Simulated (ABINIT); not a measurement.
# How the form of the self-energy moves the gap of BaTe (Fm-3m), part 3 of 3

How much does the gap of BaTe (Fm-3m) depend on the approximation to the self-energy?

ABINIT 10.8.3.22 (patched build); LDA and many-body steps on it, plane waves. Known limits of the many-body steps: not at the basis limit; exchange with frozen shells missing; no spin-orbit coupling; coarse k mesh.

So far. Step 10 (One-shot Hartree-Fock): Against G0W0 in ABINIT (2×2×2 mesh, 77 bands, screening to 122.5 eV, Godby-Needs plasmon pole), the gap moves by +5.751 eV. Step 12 (G0W0, contour deformation): Against G0W0 in ABINIT (2×2×2 mesh, 77 bands, screening to 122.5 eV, Godby-Needs plasmon pole), the gap moves by −0.057 eV.

The database entry behind the starting cell differs from later determinations by our own check (about 0.2 % short), so it need not match the best structure at ambient conditions.

### Step 13. Screening, 2×2×2 mesh, 77 bands, screening to 122.5 eV

This step: RPA screening on LDA, plane waves, norm-conserving pseudopotentials.

Contents of run.abi:

```
acell 3*1.0 Angstrom
rprim 
  -0.000000000000 3.493000000000 3.493000000000
  3.493000000000 -0.000000000000 3.493000000000
  3.493000000000 3.493000000000 -0.000000000000
ntypat 2
znucl 56 52
natom 2
typat 1 2
xred 
  0.000000000000 0.000000000000 0.000000000000
  0.500000000000 0.500000000000 0.500000000000
pp_dirpath "pseudos"
pseudos "Ba.upf, Te.upf"
ecut 34
ngkpt 2 2 2
nshiftk 1
shiftk 0 0 0
kptopt 1
chksymbreak 0
istwfk *1
occopt 1
irdwfk 1
optdriver 3
nband 77
ecuteps 4.5
inclvkb 2
awtr 1
symchi 1
gwcalctyp 1
nfreqre 0
nfreqim 16
indata_prefix "in"
outdata_prefix "out"
tmpdata_prefix "tmp"
```

Launch:

```sh
$ abinit run.abi > log
```

Numbers of over 12 decimals in the logs are rounded to 6 here.

The log of the run:

```text
.Version 10.8.3.22 of ABINIT. v10.8.2 released Aug 2026.

 Symmetries : space group Fm -3 m (#225); Bravais cF (face-center cubic)
[... echo of the input left out ...]
== DATASET  1 ==================================================================
-   mpi_nproc: 1, omp_nthreads: -1 (-1 if OMP is not activated)

--- !DatasetInfo
iteration_state: {dtset: 1, }
dimensions: {natom: 2, nkpt: 3, mband: 77, nsppol: 1, nspinor: 1, nspden: 1, mpw: 5577, }
cutoff_energies: {ecut:  34.0, pawecutdg:  -1.0, }
[...]
No. of calculated frequencies >  15, stop printing
 For q-point:  0.000010 0.000020 0.000030
  dielectric constant =  12.9492
  dielectric constant without local fields =  15.6053

  Average fulfillment of the sum rule on Im[epsilon] for q-point    1 :     62.11  [%]
[... wings left out ...]
  q-point number  2        q = ( 0.500000, 0.000000, 0.000000) [r.l.u.]
--------------------------------------------------------------------------------
[... chi0 elements left out ...]
  [... further frequencies ...]

 No. of calculated frequencies >  15, stop printing
  Average fulfillment of the sum rule on Im[epsilon] for q-point    2 :     70.82  [%]

 [... 1 further q-points ...]
```

Wall time 8.4 s (1 MPI rank of AMD EPYC 9R45 (Zen 5), shared host); peak memory 0.29 GiB.

This step gave:

| Property | Result |
| --- | --- |
| ε∞ with local fields, on this mesh, along the program's q direction | 12.95 |
| the same without local fields | 15.61 |
| plasma frequency | 20.51 eV |
| plane waves in the screening matrix | 259 |

### Step 14. G0W0, analytic continuation

This step: G0W0 on LDA, plane waves, norm-conserving pseudopotentials.

run.abi: that of step 13 with these lines changed.

```diff
@@ -23,11 +23,18 @@
 irdwfk 1
-optdriver 3
+optdriver 4
 nband 77
+gwcalctyp 1
+ecutsigx 34
+symsigma 1
+nkptgw 2
+kptgw 
+  0.0000000000 0.0000000000 0.0000000000
+  0.5000000000 0.5000000000 0.0000000000
+bdgw 
+  11 17
+  12 15
 ecuteps 4.5
-inclvkb 2
-awtr 1
-symchi 1
-gwcalctyp 1
-nfreqre 0
-nfreqim 16
+irdscr 1
+nomegasi 12
+omegasimax 25 eV
 indata_prefix "in"
```

Launch:

```sh
$ abinit run.abi > log
```

The log of the run:

```text
.Version 10.8.3.22 of ABINIT. v10.8.2 released Aug 2026.

 Symmetries : space group Fm -3 m (#225); Bravais cF (face-center cubic)
[... echo of the input left out ...]
== DATASET  1 ==================================================================
-   mpi_nproc: 1, omp_nthreads: -1 (-1 if OMP is not activated)

--- !DatasetInfo
iteration_state: {dtset: 1, }
dimensions: {natom: 2, nkpt: 3, mband: 77, nsppol: 1, nspinor: 1, nspden: 1, mpw: 5577, }
cutoff_energies: {ecut:  34.0, pawecutdg:  -1.0, }
[...]
Band     E0 <VxcDFT>   SigX SigC(E0)      Z dSigC/dE  Sig(E)    E-E0       E
[...]
15   3.734 -10.586  -5.526  -3.528   0.830  -0.203  -9.316   1.270   5.004
       15   0.000   0.000   0.000  -0.109  -0.036  -0.053  -0.154  -0.154  -0.154

== END DATASET(S) ==============================================================
================================================================================

 -outvars: echo values of variables after computation  --------
           etotal      0.0000000000E+00
            nband          77
             nkpt           3
          spgroup         225
 [... the other variables as echoed above ...]

 Calculation completed.
```

Run time: 7.2 s. Hardware: 1 MPI rank; peak memory 0.37 GiB.

This step gave:

- G0W0 gap on the points computed: 2.401 eV
- starting gap on the mesh: 1.423 eV
- k of the valence top: 0, 0, 0
- k of the conduction bottom: 0.5, 0.5, 0
- least direct G0W0 gap on the computed points: 2.84 eV

Against G0W0 in ABINIT (2×2×2 mesh, 77 bands, screening to 122.5 eV, Godby-Needs plasmon pole), the gap moves by −0.259 eV.

### Step 15. Side by side

Times are wall times on 1 MPI rank of AMD EPYC 9R45 (Zen 5), shared host, good to a factor of about two. A run's time includes the screening step that it read.

```csv
run,mesh,bands,screening cutoff (eV),DFT gap (eV),gap on the mesh (eV),direct (eV),ε∞ used,time
"G0W0, Godby-Needs plasmon pole",2×2×2,77,122.5,1.423,2.660,3.038,12.95,13 s
"G0W0, Hybertsen-Louie plasmon pole",2×2×2,77,122.5,1.423,2.668,3.056,12.95,13 s
"G0W0, von der Linden-Horsch plasmon pole",2×2×2,77,122.5,1.423,2.707,3.102,12.95,9.4 s
"G0W0, Engel-Farid plasmon pole",2×2×2,77,122.5,1.423,2.679,3.063,12.95,9.4 s
one-shot SEX,2×2×2,77,122.5,1.423,1.399,1.932,12.95,7.8 s
one-shot COHSEX,2×2×2,77,122.5,1.423,3.338,3.712,12.95,7.8 s
one-shot Hartree-Fock,2×2×2,-,-,1.423,8.411,8.758,-,2.1 s
"G0W0, contour deformation",2×2×2,77,122.5,1.423,2.603,2.982,13.14,12 s
"G0W0, analytic continuation",2×2×2,77,122.5,1.423,2.401,2.840,12.95,16 s
```

### Step 16. Summary of results

```
G0W0, Godby-Needs plasmon pole           : 2.660 eV
G0W0, Hybertsen-Louie plasmon pole       : 2.668 eV
G0W0, von der Linden-Horsch plasmon pole : 2.707 eV
G0W0, Engel-Farid plasmon pole           : 2.679 eV
one-shot SEX                             : 1.399 eV
one-shot COHSEX                          : 3.338 eV
one-shot Hartree-Fock                    : 8.411 eV
G0W0, contour deformation                : 2.603 eV
G0W0, analytic continuation              : 2.401 eV
known limits                             : not at the basis limit; exchange with frozen shells missing; no spin-orbit coupling; coarse k mesh
```

In words: G0W0, Hybertsen-Louie plasmon pole: +0.008 eV against G0W0, Godby-Needs plasmon pole. G0W0, von der Linden-Horsch plasmon pole: +0.047 eV against G0W0, Godby-Needs plasmon pole. G0W0, Engel-Farid plasmon pole: +0.019 eV against G0W0, Godby-Needs plasmon pole. One-shot SEX: −1.261 eV against G0W0, Godby-Needs plasmon pole. One-shot COHSEX: +0.678 eV against G0W0, Godby-Needs plasmon pole. One-shot Hartree-Fock: +5.751 eV against G0W0, Godby-Needs plasmon pole. G0W0, contour deformation: −0.057 eV against G0W0, Godby-Needs plasmon pole. G0W0, analytic continuation: −0.259 eV against G0W0, Godby-Needs plasmon pole. Bare exchange alone opens the gap to 8.41 eV; against G0W0, correlation takes back 5.75 eV. Static COHSEX lies above G0W0: it lacks the factor Z and overstates the Coulomb hole of the filled states. Bands and cutoff are finite, so the gap is not at the basis limit. The miss can reach some tenths of an eV and take either sign; the mesh is an error of its own. In the G0W0 runs levels were corrected at 2 k points alone, so a gap called «on the mesh» is the least over those, and an edge elsewhere would be missed. The 2×2×2 mesh is coarse for this cell, which bears on the long-range parts of exchange and screening. The norm-conserving file of at least one element keeps a d shell over frozen s and p shells of the same row. Exchange with those shells is missing from the self-energy, an error of 0.3 to 0.9 eV in cases checked, whose sign depends on which edge lies on those atoms. The many-body steps are scalar-relativistic: spin-orbit coupling is not in them.

[Paths, hosts, dates, memory and timing lines, banners, echoed tables and standing remarks are left out of the program output.]

[Logs are printed without paths, hosts, clocks, repeated set-up lines and the standing remarks that a program may print on its own settings, such as how far it seeks lower states.]

[Runs of the session that timed out or met a known fault of the program may be left out.]

[Hosts, paths, dates, database ids (printed as entryN), source tags and the programs' standing remarks are cut or masked in the printed files.]

[G0W0 gaps are taken among the corrected bands and points alone; a level outside them can change the order at an edge.]

[Where the unnamed code stands beside ABINIT at settings called matched, ABINIT's density can come from a denser mesh and the files from another edition; pairs whose starting gaps differed by over 0.03 eV were left out, so agreement reads better than it is.]
